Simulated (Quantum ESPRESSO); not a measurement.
# Grüneisen parameters and expansion of MgI2 (P-3m1), part 2 of 9

Wanted: mode Grüneisen parameters of MgI2 and a free-energy fit over volumes.

Quantum ESPRESSO 7.5; DFT PBEsol, scalar-relativistic, plane waves, GBRV ultrasoft pseudopotentials.

So far. Step 2 (A first coarse run): The start is under -0.82 GPa at this level and looks like an insulator or semiconductor on this mesh.

The database entry behind the starting cell has ideal inner coordinates that were not refined, so it need not match the best structure at ambient conditions.

**3. Relaxation**

The vibrations must be taken about the equilibrium of this functional, not about the starting cell, so the structure is relaxed.

Input file relax.in:

```
&CONTROL
  calculation   = 'vc-relax'
  prefix        = 'x'
  outdir        = './tmp'
  pseudo_dir    = './pseudo'
  tprnfor       = .true.
  tstress       = .true.
  forc_conv_thr = 2.0d-05
  etot_conv_thr = 1.0d-07
  nstep         = 40
/
&SYSTEM
  ibrav       = 0
  nat         = 3
  ntyp        = 2
  ecutwfc     = 45.0
  ecutrho     = 270.0
  occupations = 'fixed'
  nbnd        = 14
/
&ELECTRONS
  conv_thr         = 1.0d-11
  mixing_beta      = 0.7
  electron_maxstep = 100
/
&IONS
/
&CELL
  press_conv_thr = 0.1
/
ATOMIC_SPECIES
 Mg     24.3050  Mg.upf
 I     126.9045  I.upf
CELL_PARAMETERS angstrom
     4.140000000    0.000000000    0.000000000
    -2.070000000    3.585345172    0.000000000
     0.000000000    0.000000000    6.880000000
ATOMIC_POSITIONS crystal
 Mg     0.000000000   0.000000000   0.000000000
 I      0.333333333   0.666666667   0.250000000
 I      0.666666667   0.333333333   0.750000000
K_POINTS automatic
 6 6 4 0 0 0
```

The run is started by

```bash
> OMP_NUM_THREADS=1 mpirun -n 8 pw.x -nk 8 -in relax.in > relax.out
```

What it wrote:

```text
[banner, memory and clock lines left out]
Program PWSCF v.7.5

     Message from routine setup:
     using ibrav=0 with symmetry is DISCOURAGED, use correct ibrav instead

     G-vector sticks info

     bravais-lattice index     =            0
     lattice parameter (alat)  =       7.8235  a.u.
     unit-cell volume          =     689.1541 (a.u.)^3
     number of atoms/cell      =            3
     number of atomic types    =            2
     number of electrons       =        24.00
     number of Kohn-Sham states=           14
     kinetic-energy cutoff     =      45.0000  Ry
     charge density cutoff     =     270.0000  Ry
     scf convergence threshold =      1.0E-11
     mixing beta               =       0.7000
     number of iterations used =            8  plain     mixing
     energy convergence thresh.=      1.0E-07
     force convergence thresh. =      2.0E-05
     press convergence thresh. =      1.0E-01
     Exchange-correlation= SLA  PW   PSX  PSC
                           (   1   4  10   8   0   0   0)
     nstep                     =           40

     celldm(1)=   7.823466  celldm(2)=   0.000000  celldm(3)=   0.000000
     celldm(4)=   0.000000  celldm(5)=   0.000000  celldm(6)=   0.000000

     crystal axes: (cart. coord. in units of alat)
               a(1) = (   1.000000   0.000000   0.000000 )
               a(2) = (  -0.500000   0.866025   0.000000 )
               a(3) = (   0.000000   0.000000   1.661836 )

     reciprocal axes: (cart. coord. in units 2 pi/alat)
               b(1) = (  1.000000  0.577350 -0.000000 )
               b(2) = (  0.000000  1.154701  0.000000 )
               b(3) = (  0.000000 -0.000000  0.601744 )

     PseudoPot. # 1 for Mg read from file:
     ./pseudo/Mg.upf
     Pseudo is Ultrasoft, Zval = 10.0
     Using radial grid of  821 points,  7 beta functions with:
                l(1) =   0
                l(2) =   0
                l(3) =   0
                l(4) =   1
                l(5) =   1
                l(6) =   2
                l(7) =   2
     Q(r) pseudized with  8 coefficients,  rinner =    1.200   1.200   1.200
                                                       1.200   1.200

     PseudoPot. # 2 for I  read from file:
     ./pseudo/I.upf
     Pseudo is Ultrasoft + core correction, Zval =  7.0
     Using radial grid of  893 points,  6 beta functions with:
                l(1) =   0
                l(2) =   0
                l(3) =   1
                l(4) =   1
                l(5) =   2
                l(6) =   2
     Q(r) pseudized with  8 coefficients,  rinner =    1.500   1.500   1.500
                                                       1.500   1.500

     atomic species   valence    mass     pseudopotential
     Mg               10.00    24.30500     Mg( 1.00)
     I                 7.00   126.90450     I ( 1.00)

     12 Sym. Ops., with inversion, found

   Cartesian axes

     site n.     atom                  positions (alat units)
         1        Mg     tau(   1) = (   0.0000000   0.0000000   0.0000000  )
         2        I      tau(   2) = (  -0.0000000   0.5773503   0.4154589  )
         3        I      tau(   3) = (   0.5000000   0.2886751   1.2463768  )

     number of k points=    24
                       cart. coord. in units 2pi/alat
        k(    1) = (   0.0000000   0.0000000   0.0000000), wk =   0.0138889
        k(    2) = (   0.0000000   0.0000000   0.1504360), wk =   0.0277778
        k(    3) = (   0.0000000   0.0000000  -0.3008721), wk =   0.0138889
        k(    4) = (   0.0000000   0.1924501   0.0000000), wk =   0.0833333
        k(    5) = (   0.0000000   0.1924501   0.1504360), wk =   0.0833333
        k(    6) = (   0.0000000   0.1924501  -0.3008721), wk =   0.0833333
        k(    7) = (   0.0000000   0.3849002   0.0000000), wk =   0.0833333
        k(    8) = (   0.0000000   0.3849002   0.1504360), wk =   0.0833333
        k(    9) = (   0.0000000   0.3849002  -0.3008721), wk =   0.0833333
        k(   10) = (   0.0000000  -0.5773503   0.0000000), wk =   0.0416667
        k(   11) = (   0.0000000  -0.5773503   0.1504360), wk =   0.0833333
        k(   12) = (   0.0000000  -0.5773503  -0.3008721), wk =   0.0416667
        k(   13) = (   0.1666667   0.2886751   0.0000000), wk =   0.0833333
        k(   14) = (   0.1666667   0.2886751   0.1504360), wk =   0.1666667
        k(   15) = (   0.1666667   0.2886751  -0.3008721), wk =   0.0833333
        k(   16) = (   0.1666667   0.4811252   0.0000000), wk =   0.1666667
[...]
Dense  grid:    51675 G-vectors     FFT dimensions: (  45,  45,  72)

     Smooth grid:    28147 G-vectors     FFT dimensions: (  36,  36,  60)

     Check: negative core charge=   -0.000002

     Initial potential from superposition of free atoms

     starting charge      23.6996, renormalised to      24.0000
     Starting wfcs are   13 randomized atomic wfcs +    1 random wfcs

     per-process dynamical memory:    57.9 Mb

     Self-consistent Calculation

     iteration #  1     ecut=    45.00 Ry     beta= 0.70
     Davidson diagonalization with overlap
     ethr =  1.00E-02,  avg # of iterations =  4.3

     Threshold (ethr) on eigenvalues was too large:
     Diagonalizing with lowered threshold

     Davidson diagonalization with overlap
     ethr =  2.83E-04,  avg # of iterations =  2.5

     total energy              =    -255.59213173 Ry
     estimated scf accuracy    <       0.06672835 Ry

     iteration #  2     ecut=    45.00 Ry     beta= 0.70
     Davidson diagonalization with overlap
     ethr =  2.78E-04,  avg # of iterations =  2.0

     total energy              =    -255.60587210 Ry
     estimated scf accuracy    <       0.00656439 Ry

     iteration #  3     ecut=    45.00 Ry     beta= 0.70
     Davidson diagonalization with overlap
     ethr =  2.74E-05,  avg # of iterations =  3.7

     total energy              =    -255.60668599 Ry
     estimated scf accuracy    <       0.00189562 Ry

     iteration #  4     ecut=    45.00 Ry     beta= 0.70
     Davidson diagonalization with overlap
     ethr =  7.90E-06,  avg # of iterations =  2.4

     total energy              =    -255.60719939 Ry
     estimated scf accuracy    <       0.00045528 Ry

     iteration #  5     ecut=    45.00 Ry     beta= 0.70
     Davidson diagonalization with overlap
     ethr =  1.90E-06,  avg # of iterations =  2.1

     total energy              =    -255.60728179 Ry
     estimated scf accuracy    <       0.00000091 Ry

     iteration #  6     ecut=    45.00 Ry     beta= 0.70
     Davidson diagonalization with overlap
     ethr =  3.78E-09,  avg # of iterations =  5.3

[...]
1.500   1.500

     atomic species   valence    mass     pseudopotential
     Mg               10.00    24.30500     Mg( 1.00)
     I                 7.00   126.90450     I ( 1.00)

     12 Sym. Ops., with inversion, found

   Cartesian axes

     site n.     atom                  positions (alat units)
         1        Mg     tau(   1) = (  -0.0000000   0.0000000   0.0000000  )
         2        I      tau(   2) = (  -0.0000000   0.5759826   0.4030522  )
         3        I      tau(   3) = (   0.4988155   0.2879913   1.2901223  )

     number of k points=    24
                       cart. coord. in units 2pi/alat
[...]
k(   17) = (   0.1670624   0.4822677   0.1476516), wk =   0.1666667
        k(   18) = (   0.1670624   0.4822677  -0.2953033), wk =   0.1666667
        k(   19) = (   0.3341248   0.5787212  -0.0000000), wk =   0.0277778
        k(   20) = (   0.3341248   0.5787212   0.1476516), wk =   0.0555556
        k(   21) = (   0.3341248   0.5787212  -0.2953033), wk =   0.0277778
        k(   22) = (  -0.0000000   0.1929071  -0.1476516), wk =   0.0833333
        k(   23) = (  -0.0000000   0.3858141  -0.1476516), wk =   0.0833333
        k(   24) = (  -0.1670624   0.4822677  -0.1476516), wk =   0.1666667

     Dense  grid:    52395 G-vectors     FFT dimensions: (  45,  45,  72)

     Smooth grid:    28545 G-vectors     FFT dimensions: (  36,  36,  60)

     Check: negative core charge=   -0.000002

     Initial potential from superposition of free atoms

     starting charge      23.6996, renormalised to      24.0000
     Starting wfcs are   13 randomized atomic wfcs +    1 random wfcs

     per-process dynamical memory:    60.8 Mb

     Self-consistent Calculation

[...]
total energy              =    -255.60848351 Ry
[...]
iteration #  4     ecut=    45.00 Ry     beta= 0.70
     Davidson diagonalization with overlap
     ethr =  2.21E-06,  avg # of iterations =  3.9

     total energy              =    -255.60857602 Ry
     estimated scf accuracy    <       0.00041321 Ry

     iteration #  5     ecut=    45.00 Ry     beta= 0.70
     Davidson diagonalization with overlap
     ethr =  1.72E-06,  avg # of iterations =  2.0

     total energy              =    -255.60865820 Ry
     estimated scf accuracy    <       0.00000186 Ry

     iteration #  6     ecut=    45.00 Ry     beta= 0.70
     Davidson diagonalization with overlap
     ethr =  7.74E-09,  avg # of iterations =  2.3

     total energy              =    -255.60865866 Ry
     estimated scf accuracy    <       0.00000014 Ry

     iteration #  7     ecut=    45.00 Ry     beta= 0.70
     Davidson diagonalization with overlap
     ethr =  5.94E-10,  avg # of iterations =  3.7

     total energy              =    -255.60865873 Ry
     estimated scf accuracy    <       0.00000001 Ry

     iteration #  8     ecut=    45.00 Ry     beta= 0.70
     Davidson diagonalization with overlap
     ethr =  4.95E-11,  avg # of iterations =  2.8

     total energy              =    -255.60865874 Ry
     estimated scf accuracy    <          7.3E-11 Ry

     iteration #  9     ecut=    45.00 Ry     beta= 0.70
     Davidson diagonalization with overlap
     ethr =  3.06E-13,  avg # of iterations =  5.8

     total energy              =    -255.60865874 Ry
     estimated scf accuracy    <          1.3E-11 Ry

     iteration # 10     ecut=    45.00 Ry     beta= 0.70
     Davidson diagonalization with overlap
     ethr =  1.00E-13,  avg # of iterations =  2.0

     total energy              =    -255.60865874 Ry
     estimated scf accuracy    <          2.3E-13 Ry

     iteration # 11     ecut=    45.00 Ry     beta= 0.70
     Davidson diagonalization with overlap
     ethr =  1.00E-13,  avg # of iterations =  1.0

     End of self-consistent calculation

          k = 0.0000 0.0000 0.0000 (  3551 PWs)   bands (ev):

[...]
k = 0.0000 0.0000 0.1477 (  3580 PWs)   bands (ev):

[...]
k =-0.0000-0.0000-0.2953 (  3580 PWs)   bands (ev):

[...]
k =-0.0000 0.1929-0.0000 (  3599 PWs)   bands (ev):

[...]
k =-0.0000 0.1929 0.1477 (  3567 PWs)   bands (ev):

[...]
k =-0.0000 0.1929-0.2953 (  3584 PWs)   bands (ev):

[...]
k =-0.0000 0.3858-0.0000 (  3552 PWs)   bands (ev):

[...]
k =-0.0000 0.3858 0.1477 (  3553 PWs)   bands (ev):

[...]
k =-0.0000 0.3858-0.2953 (  3548 PWs)   bands (ev):

[...]
k = 0.0000-0.5787 0.0000 (  3558 PWs)   bands (ev):

[...]
k = 0.0000-0.5787 0.1477 (  3560 PWs)   bands (ev):

[...]
k = 0.0000-0.5787-0.2953 (  3580 PWs)   bands (ev):

[...]
k = 0.1671 0.2894-0.0000 (  3552 PWs)   bands (ev):

[...]
k = 0.1671 0.2894 0.1477 (  3562 PWs)   bands (ev):

[...]
k = 0.1671 0.2894-0.2953 (  3556 PWs)   bands (ev):

[...]
k = 0.1671 0.4823-0.0000 (  3544 PWs)   bands (ev):

[...]
k = 0.1671 0.4823 0.1477 (  3564 PWs)   bands (ev):

   -71.7961 -38.7513 -38.7507 -38.7490  -8.3480  -8.1592  -0.4398   0.2538
[...]
k = 0.1671 0.4823-0.2953 (  3564 PWs)   bands (ev):

   -71.7961 -38.7513 -38.7507 -38.7490  -8.3183  -8.1894  -0.4287   0.0566
[...]
k = 0.3341 0.5787-0.0000 (  3564 PWs)   bands (ev):

   -71.7961 -38.7511 -38.7511 -38.7490  -8.1847  -8.1847  -0.3186   0.5796
[...]
k = 0.3341 0.5787 0.1477 (  3552 PWs)   bands (ev):

   -71.7961 -38.7511 -38.7511 -38.7490  -8.1836  -8.1836  -0.2554   0.3982
     0.3982   0.9508   2.1560   2.1560   7.3411   9.3343

          k = 0.3341 0.5787-0.2953 (  3564 PWs)   bands (ev):

   -71.7961 -38.7511 -38.7511 -38.7490  -8.1825  -8.1825  -0.1792   0.2618
     0.2618   0.8166   2.4307   2.4307   7.8249   8.7374

          k =-0.0000 0.1929-0.1477 (  3567 PWs)   bands (ev):

   -71.7961 -38.7506 -38.7504 -38.7491  -8.8883  -8.3846  -0.0778   1.4999
     2.0804   2.3613   2.6035   2.8795   7.8235   8.4418

          k =-0.0000 0.3858-0.1477 (  3553 PWs)   bands (ev):

   -71.7961 -38.7511 -38.7505 -38.7490  -8.5551  -8.2228  -0.0990   0.1872
     1.3310   1.9252   2.4826   2.6216   7.1300   8.0438

          k =-0.1671 0.4823-0.1477 (  3564 PWs)   bands (ev):

   -71.7961 -38.7513 -38.7507 -38.7490  -8.3463  -8.1613  -0.3679   0.1110
     1.1522   1.3916   2.0480   2.4276   7.2862   8.7187

     highest occupied, lowest unoccupied level (ev):     2.9995    6.5435

!    total energy              =    -255.60865874 Ry
     estimated scf accuracy    <          8.2E-15 Ry

     The total energy is the sum of the following terms:
     one-electron contribution =    -134.75944531 Ry
     hartree contribution      =      71.03970525 Ry
     xc contribution           =    -112.45441623 Ry
     ewald contribution        =     -79.43450245 Ry

     convergence has been achieved in  11 iterations

     Forces acting on atoms (cartesian axes, Ry/au):

     atom    1 type  1   force =     0.00000000    0.00000000    0.00000000
     atom    2 type  2   force =    -0.00000000   -0.00000000   -0.00001182
     atom    3 type  2   force =    -0.00000000   -0.00000000    0.00001182

     Total force =     0.000017     Total SCF correction =     0.000000

     Computing stress (Cartesian axis) and pressure

          total   stress  (Ry/bohr**3)                   (kbar)     P=       -0.00
  -0.00000003  -0.00000000  -0.00000000           -0.00       -0.00       -0.00
  -0.00000000  -0.00000003  -0.00000000           -0.00       -0.00       -0.00
   0.00000000   0.00000000  -0.00000001            0.00        0.00       -0.00

     XML data file, charge density, pseudopotentials, collected wavefunctions
```

Wall time 74 s (8 MPI ranks of Arm Neoverse V1, shared host).

The steps of the relaxation:

```csv
step,energy less that of the first step (eV),largest force (eV/Å),volume (Å³)
1,0.0000,0.2938,102.12
2,-0.0053,0.2443,101.69
3,-0.0109,0.1707,101.11
4,-0.0147,0.0620,100.37
5,-0.0150,0.0340,100.28
6,-0.0153,0.0173,100.36
7,-0.0157,0.0050,100.56
8,-0.0163,0.0064,101.00
9,-0.0169,0.0129,101.79
10,-0.0172,0.0076,102.34
11,-0.0173,0.0003,102.61
12,-0.0175,0.0118,102.89
13,-0.0178,0.0233,103.19
14,-0.0182,0.0282,103.50
15,-0.0184,0.0184,103.62
16,-0.0185,0.0050,103.61
17,-0.0185,0.0005,103.57
18,-0.0185,0.0001,103.56
19,-0.0187,0.0003,103.56
```

```csv
"conventional cell, symmetrised",before,after,change
a (Å),4.140,4.130,-0.2 %
b (Å),4.140,4.130,-0.2 %
c (Å),6.880,7.010,+1.9 %
volume (Å³/atom),34.04,34.52,+1.4 %
```

The atoms that moved most (Å, as changes of fractional coordinates times the final cell):

```csv
atom,dx,dy,dz,length
I2,0.000,0.000,-0.084,0.084
I3,0.000,0.000,0.084,0.084
```

The relaxed structure:

```xyz
3
Lattice="4.1302 0.0000 0.0000 -2.0651 3.5769 0.0000 0.0000 0.0000 7.0097" Properties=species:S:1:pos:R:3 pbc="T T T"
Mg    0.0000    0.0000    0.0000
I     0.0000    2.3846    1.6686
I     2.0651    1.1923    5.3411
```

This step gave:

```yaml
volume_per_atom: 34.52 Å³
pressure: 0 GPa
gap_on_the_k_mesh: 3.544 eV
```

After the last step pw.x solved the final cell once more on a basis chosen for it, which moves the energy without moving the atoms.

(Continued in part 3 of 9.)

[Logs are printed without paths, hosts, clocks, repeated set-up lines and the standing remarks that a program may print on its own settings, such as how far it seeks lower states.]

[Hosts, paths, dates, database ids (printed as entryN), source tags and the programs' standing remarks are cut or masked in the printed files.]

[A step with changed settings may run another functional than the one named; its input shows which.]

[Pressures of single members of a volume series are the stress at the run's cutoff; with an incomplete basis they can lie off −dE/dV of the same runs, and they are not shown converged.]
